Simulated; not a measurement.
# H (I4/mmm, 2 atoms in the cell): from the cell to its phonons, part 2 of 2

Wanted: vibrations and spectra of H (I4/mmm, 2 atoms in the cell); the cell is already relaxed. After the zone centre comes a 4×4×4 q mesh on a 8×8×8 k mesh.

DFT PBEsol+D4, scalar-relativistic, plane waves, PAW.

So far. Step 2 (Zone-centre response): Before it was imposed, the acoustic sum rule was missed by 6.0e-5 eV/Å² and the charge sum rule by 1.7e-5 e. Small misses are needed for a sound result but don't prove that mesh and cutoff are converged. The lowest optical mode is real, 172 cm⁻¹.

### 3. Response at finite wavevector

Stability and thermal properties need the whole zone. Linear response on a 4×4×4 q mesh gives force constants as far as a supercell of that size would, and the tensors from the zone-centre run are typed in so that the long-range dipole term is interpolated apart.

File input.yaml:

```yaml
crystal:
  lattice:
    - [-1.6514202762, 1.6514202762, 2.139234935]
    - [1.6514202762, -1.6514202762, 2.139234935]
    - [1.6514202762, 1.6514202762, -2.139234935]
  atoms:
    - { symbol: H, position: [0.911219418, 0.911219418, 0.0] }
    - { symbol: H, position: [0.088780582, 0.088780582, 0.0] }
kpoints:
  mp_grid: { grid: [8, 8, 8] }
hamiltonian:
  xc: pbesol
  dispersion: d4
scf:
  occupations: { method: fixed }
output:
  eigenvalues: true
phonons:
  method: dfpt
  qmesh: [4, 4, 4]
  temperatures: { t_max: 1000, t_step: 50 }
  qpath:
    path:
      - [[0.0, 0.0, 0.0], [0.0, 0.0, 0.5], [0.25, 0.25, 0.25], [0.0, 0.5, 0.0], [0.0, 0.0, 0.0], [0.5, 0.5, -0.5], [0.39898353, 0.60101647, -0.39898353]]
      - [[-0.39898353, 0.39898353, 0.39898353], [0.0, 0.0, 0.0]]
      - [[0.0, 0.0, 0.5], [-0.29796707, 0.29796707, 0.5]]
      - [[0.5, 0.5, -0.29796707], [0.5, 0.5, -0.5]]
    npoints: 10
  non_analytic_term:
    high_frequency_dielectric_tensor: [[1.498, 0.0, 0.0], [0.0, 1.498, 0.0], [0.0, 0.0, 1.7062]]
    born_effective_charges:
      - { species: H, tensor: [[0.0, 0.0, 0.0], [0.0, 0.0, 0.0], [0.0, 0.0, 0.0]] }
      - { species: H, tensor: [[0.0, 0.0, 0.0], [0.0, 0.0, 0.0], [0.0, 0.0, 0.0]] }
    source: "zone-centre run at this cell"
```

On the command line:

```bash
> dft run input.yaml --threads 4 --pin off --max-ram 7168MiB --backend cpu --events-out ev --progress --plain --runs-dir out
```

Numbers of over 12 decimals in the logs are rounded to 6 here.

What it wrote:

```text
[...]
Crystal: 2 atoms, lattice volume = 23.336 Å³
Basis set: ecut = 420 eV, 483 PW (Γ), exchange–correlation on 48×48×48 points (8 copies of the dense FFT grid, shifted against one another)
Bands: 5, of which v1, the nominal top of the filled ones, is band 1 counted from 1 (0 counted from 0)
Symmetry: 16 space group operations
k-points: 59 of 512
[...]
SCF iter   1: F=—  HF=-31.250744 eV  |F-HF|=—  |Δ(HF+E_count)|=         —  Δρ=3.29e-3  dr2=1.69e-3  ethr=1.77e-3  ⟨swp⟩=3.3  Hψ=2174  notcnv=0  defer=105
[...]
SCF iter   6: F=-31.250785 eV  HF=-31.250785 eV  |F-HF|=1.17e-13  |Δ(HF+E_count)|=  1.46e-10  Δρ=8.87e-8  dr2=1.03e-12  ethr=1.00e-12  ⟨swp⟩=6.5  Hψ=1408  notcnv=0
SCF 1 converged in 6 iterations: F = -31.250785 eV  dr2 = 1.03e-12
[...]
NSCF: frozen V_eff on 59 k-points
[...]
DFPT response loops at q = (0, 0, 0) (fractional): preconditioner auto → none (the input reference at scf.mixing.eps_inf says where Resta's filter doesn't serve); β = 0.50; Broyden in place of MSR1
[...]
WARN: phonons: 17488 modes above zero would be rigid motions if what is in doubt were free, and are counted in the zero-point energy, free energy, entropy and heat capacity. With what each adds to F at 1000 K, by the weight of its row in the mesh: 34.12 cm⁻¹ (-0.000 eV; rigid weight 1.000, of which rotation 0.773), 77.54 cm⁻¹ (-0.000 eV; rigid weight 1.000, of which rotation 0.000), 10.81 cm⁻¹ (-0.000 eV; rigid weight 1.000, of which rotation 0.000), 14.83 cm⁻¹ (-0.000 eV; rigid weight 1.000, of which rotation 0.001), 15.33 cm⁻¹ (-0.000 eV; rigid weight 1.000, of which rotation 0.000), 105.76 cm⁻¹ (-0.000 eV; [rest of the remark cut]
SCF converged after 6 iterations
Free energy (F): -31.250785 eV
[...]
Internal energy: -31.250785 eV  (E = F + TS)
E sigma→0 (E₀):  -31.250785 eV
Fermi energy:    -7.718276 eV
[...]
--- Band table (eV; the first three rows and the last of 59) ---
[...]
--- Phonons (Γ-DFPT): 2 representative perturbations + reference (Σ response iterations 8) ---
  ASR residual: 5.487e-5 → 0.000e0 eV/Å²; symmetrization residual: 4.263e-14 eV/Å²
[...]
ASR residual per site (eV/Å²): 5.49e-5 5.49e-5
  Γ frequencies (cm⁻¹): 0.00 0.00 0.00 172.06 172.06 4215.05
  non-analytic LO–TO correction: not included (the crystal's symmetry clears its Born effective charges)
--- Phonons (arbitrary-q DFPT): 13 irreducible q on the 4×4×4 mesh ---
  q = [0.0000, 0.0000, 0.0000] (star 1, of the zone-centre solve; hermiticity 2.59e-15, symmetrization 1.29e-15): -0.00 -0.00 0.00 172.06 172.06 4215.05
  q = [0.0000, 0.0000, 0.2500] (star 4, 2 solved perturbations in 452 linear systems a pass and spin channel, the states on 288 of 512 k-point pairs; hermiticity 1.50e-9, symmetrization 1.51e-15): 34.12 77.54 105.76 107.18 209.26 4220.80
[...]
q = [0.0000, 0.2500, 0.0000] (star 8, 3 solved perturbations on 288 of 512 k-point pairs; hermiticity 3.23e-9, symmetrization 1.29e-15): 60.35 67.27 113.56 133.47 189.46 4220.69
[...]
sum rule: each row above includes the acoustic sum rule's correction from the zone centre's row sums; it moved no ω² by more than (3.85 cm⁻¹)²
  mesh force constants: q→R imaginary residual 0.00e0; ASR residual 5.487e-5 → 0.000e0 eV/Å²; symmetrization residual 1.421e-14 eV/Å²
  interpolated dispersion: 94 rows × 6 modes
  density of states and harmonic sums: on the 24×24×28 q-mesh, interpolated from the force constants of a 4×4×4 supercell (no non-analytic term)
  largest difference from the sums on the solved wave vectors: F 1.35e-2 eV, S 1.89e-5 and C_V 5.40e-6 eV/K
  zero-point energy: 0.297291 eV/cell   skipped modes (ω ≤ 0): 1922, of them read as no rigid motion or as one in doubt: 1919 (4.839e-1 modes/cell left out, lowest -151.15 cm⁻¹)   rigid motions above zero, counted: 17488   left out of the sums: 8.07e-2 of the cell's modes: C_V's classical limit lies that fraction below 3 k_B per atom; for a crystal, a wire or a layer, F and S can be off by more, and a phonons.interpolated_qmesh denser along its periods is the remedy for the sampling
```

Run time: 55 s. Hardware: 4 threads of Arm Neoverse N1, shared host; peak memory 0.37 GiB; 2 min of CPU time.

Numbers from this step:

```
sum-rule residual before enforcement                    : 5.49e-5 eV/Å²
lowest frequency on the path                            : -151.1 cm⁻¹
highest frequency on the path or at a solved wavevector : 4240 cm⁻¹
lowest mode on the q mesh (acoustic modes at Γ apart)   : -151.2 cm⁻¹
```

Frequencies (cm⁻¹) solved at each irreducible wavevector; negative means imaginary. Frequencies by wavevector, by row:

| q in reciprocal lattice units | star | mode 1 | mode 2 | mode 3 | mode 4 | mode 5 | mode 6 |
| --- | --- | --- | --- | --- | --- | --- | --- |
| 0 0 0 | 1 | 0 | 0 | 0 | 172.1 | 172.1 | 4215 |
| 0 0 0.25 | 4 | 34.1 | 77.5 | 105.8 | 107.2 | 209.3 | 4221 |
| 0 0 -0.5 | 2 | -151.2 | 108.7 | 132.1 | 155.9 | 241.6 | 4227 |
| 0 0.25 0 | 8 | 60.4 | 67.3 | 113.6 | 133.5 | 189.5 | 4221 |
| 0 0.25 0.25 | 16 | -52.1 | 103 | 119.5 | 149.2 | 202 | 4226 |
| 0 -0.5 0 | 4 | 77.7 | 87.4 | 94.9 | 162.5 | 203.5 | 4226 |
| 0 -0.5 0.25 | 8 | 89 | 109.6 | 124.8 | 141.9 | 161.6 | 4226 |
| 0.25 0.25 0.25 | 2 | 127.9 | 129.7 | 129.7 | 149.4 | 149.4 | 4226 |
| 0.25 0.25 -0.25 | 2 | 79.2 | 79.2 | 100.7 | 100.7 | 129.1 | 4228 |
| 0.25 -0.5 -0.5 | 8 | -80.9 | 56.8 | 117.7 | 126.2 | 173.9 | 4233 |
| 0.25 -0.25 0.25 | 4 | 64.7 | 94.5 | 95 | 133.3 | 166 | 4227 |
| 0.25 -0.25 -0.5 | 4 | -144.6 | 115.9 | 122.6 | 146.4 | 180.2 | 4233 |
| -0.5 -0.5 -0.5 | 1 | -137.7 | -137.7 | 136.6 | 136.6 | 186.2 | 4240 |

Interpolated from a 4×4×4 q mesh. Phonon branches along the path, in cm⁻¹:

```
     point  branch 1  branch 2  branch 3  branch 4  branch 5  branch 6
         Γ         0         0         0       172       172      4215
   halfway        34        78       106       107       209      4221
         X      -151       109       132       156       242      4227
   halfway       -91       115       130       149       221      4226
         P       128       130       130       149       149      4226
   halfway        96       115       120       154       176      4226
         N        78        87        95       162       204      4226
   halfway        60        67       114       134       190      4221
         Γ         0         0         0       172       172      4215
   halfway        79        79       101       101       129      4228
         M      -138      -138       136       136       186      4240
   halfway      -133      -130       135       138       184      4239
         S      -118      -105       131       142       180      4237
jump to S0      -118      -105       131       142       180      4237
   halfway        76        96       102       116       176      4223
         Γ         0         0         0       172       172      4215
 jump to X      -151       109       132       156       242      4227
   halfway      -149       113       138       151       211      4229
         R      -142        73       128       144       178      4235
jump to G′      -142        73       128       144       178      4235
   halfway      -139      -109       135       139       183      4239
         M      -138      -138       136       136       186      4240
```

The phonon branches as a text plot (rows in cm⁻¹; labels by their first letter):

```
   4149 |********************************************************
   3966 |
   3783 |
   3600 |
   3417 |
   3234 |
   3051 |
   2868 |
   2685 |
   2502 |
   2319 |
   2136 |
   1953 |
   1770 |
   1587 |
   1404 |
   1221 |
   1038 |
    855 |
    672 |
    489 |
    306 |     ******                                     **
    123 |********************************************************
    -60 |**   ******              ***    *********    ***********
         Γ       X    P    N       Γ        M S|S      Γ|X  R|G M
```

The phonon density of states has structure finer than the step of the table below, so its rows give means over 200 cm⁻¹, whole bins alone (the curve runs from -175 to 4225 cm⁻¹). Peaks (cm⁻¹: height): 125.0: 0.0423.

Tetrahedra on a 24×24×28 mesh, mean over bins of 50 cm-1. Interpolated from a 4×4×4 q mesh. Phonon density of states against wavenumber; means over each step:

wavenumber (cm⁻¹), phonon density of states (1/cm⁻¹/cell) and a bar:
```
        0     0.0088 #################
      200     0.0151 ##############################
      400     0.0000
```

Second derivatives of the energy by pair, one row for each kind of neighbour of each atom listed. Each entry sums the pair over the periodic images of the supercell that the q mesh stands for, and in a polar crystal it holds the long-range dipole part too. Force constants by pair, by row:

```
atom  neighbour  distance (Å)  third of the trace (eV/Å²)  along the pair's line (eV/Å²)
  H1     itself             0                       11.08                              –
  H1          H          0.76                      -11.03                         -33.08
  H1          H         2.712                      0.0016                          0.001
  H1          H         3.167                     -0.0069                         -0.017
  H1          H         3.303                     -0.0024                        -0.0128
  H1          H         3.389                    -2.00e-4                          0.006
  H1          H         3.519                       0.003                        -0.0011
  H1          H         3.723                      0.0011                        8.00e-4
  H1          H         4.278                     -0.0016                         0.0019
  H2     itself             0                       11.08                              –
  H2          H          0.76                      -11.03                         -33.08
  H2          H         2.712                      0.0016                          0.001
  H2          H         3.167                     -0.0069                         -0.017
  H2          H         3.303                     -0.0024                        -0.0128
  H2          H         3.389                    -2.00e-4                          0.006
  H2          H         3.519                       0.003                        -0.0011
  H2          H         3.723                      0.0011                        8.00e-4
  H2          H         4.278                     -0.0016                         0.0019
```

Symmetry leaves 13 wavevectors to solve. The lowest mode among them, the acoustic zeros apart, lies at q = (0, 0, -0.5) and is imaginary, 151.2i cm⁻¹, so the energy falls along it.

### 4. Another isotope

An isotope changes the mass and not the force constants, so no new electronic calculation is needed; the shifts show which modes move this element.

The same force constants with the mass of H changed from 1.008 to 2.014 u (phonopy, no LO-TO term). Both lists are sorted by frequency. Modes under 3 cm⁻¹ are left out. Isotope shifts, by row:

| q | rank | natural mass (cm⁻¹) | changed mass (cm⁻¹) |
| --- | --- | --- | --- |
| 0 0 0 | 4 | 172.1 | 121.7 |
| 0 0 0 | 5 | 172.1 | 121.7 |
| 0 0 0 | 6 | 4215 | 2982 |
| 0 0 0.25 | 1 | 34.12 | 24.14 |
| 0 0 0.25 | 2 | 77.54 | 54.85 |
| 0 0 0.25 | 3 | 105.8 | 74.82 |
| 0 0 0.25 | 4 | 107.2 | 75.82 |
| 0 0 0.25 | 5 | 209.3 | 148 |
| 0 0 0.25 | 6 | 4221 | 2986 |
| 0 0 -0.5 | 1 | -151.2 | -106.9 |
| 0 0 -0.5 | 2 | 108.7 | 76.9 |
| 0 0 -0.5 | 3 | 132.1 | 93.45 |
| 0 0 -0.5 | 4 | 155.9 | 110.3 |
| 0 0 -0.5 | 5 | 241.6 | 170.9 |
| 0 0 -0.5 | 6 | 4227 | 2990 |
| 0 0.25 0 | 1 | 60.35 | 42.69 |
| 0 0.25 0 | 2 | 67.27 | 47.59 |
| 0 0.25 0 | 3 | 113.6 | 80.33 |
| 0 0.25 0 | 4 | 133.5 | 94.42 |
| 0 0.25 0 | 5 | 189.5 | 134 |
| 0 0.25 0 | 6 | 4221 | 2986 |

With one element every mode shifts by -29.26 %.

### 5. Summary of results

- space group (within 0.01 Å): I4/mmm
- volume per atom: 11.7 Å³
- gap on the k-mesh: 8.65 eV
- highest optical mode at the zone centre (no LO-TO term): 4215 cm⁻¹
- top of the zone-centre spectrum with the field: 4215 cm⁻¹
- lowest optical zone-centre mode: 172 cm⁻¹
- mean high-frequency dielectric constant: 1.57
- mean static dielectric constant: 1.57
- largest Born charge (third of the trace): 0 e
- lowest mode on the q mesh (acoustic modes at Γ apart): -151 cm⁻¹
- highest frequency on the path or at a solved wavevector: 4240 cm⁻¹
- imaginary modes on the 4×4×4 q mesh: yes

**Reading.** Modes are clearly imaginary (beyond 10i cm⁻¹) at 5 of the 13 irreducible wavevectors, most at q = (0, 0, -0.5) (151.2i cm⁻¹), so this structure is not a minimum of the energy. The optical modes at Γ span 172 to 4215 cm⁻¹. No mode is infrared active. The macroscopic field leaves the top of the zone-centre spectrum where it is. Lattice motion adds next to nothing to the dielectric constant. Averaged over orientations, the strongest Raman line at 532 nm and 300 K is at 172 cm⁻¹. In the phonons the program treats the change of the C6 weights of the dispersion term with coordination only in part. These are harmonic frequencies at zero temperature: anharmonic shifts, linewidths and thermal expansion are left out.

[Logs are printed without paths, hosts, clocks, repeated set-up lines and the standing remarks that a program may print on its own settings, such as how far it seeks lower states.]

[Hosts, paths, dates, database ids (printed as entryN), source tags and the programs' standing remarks are cut or masked in the printed files.]
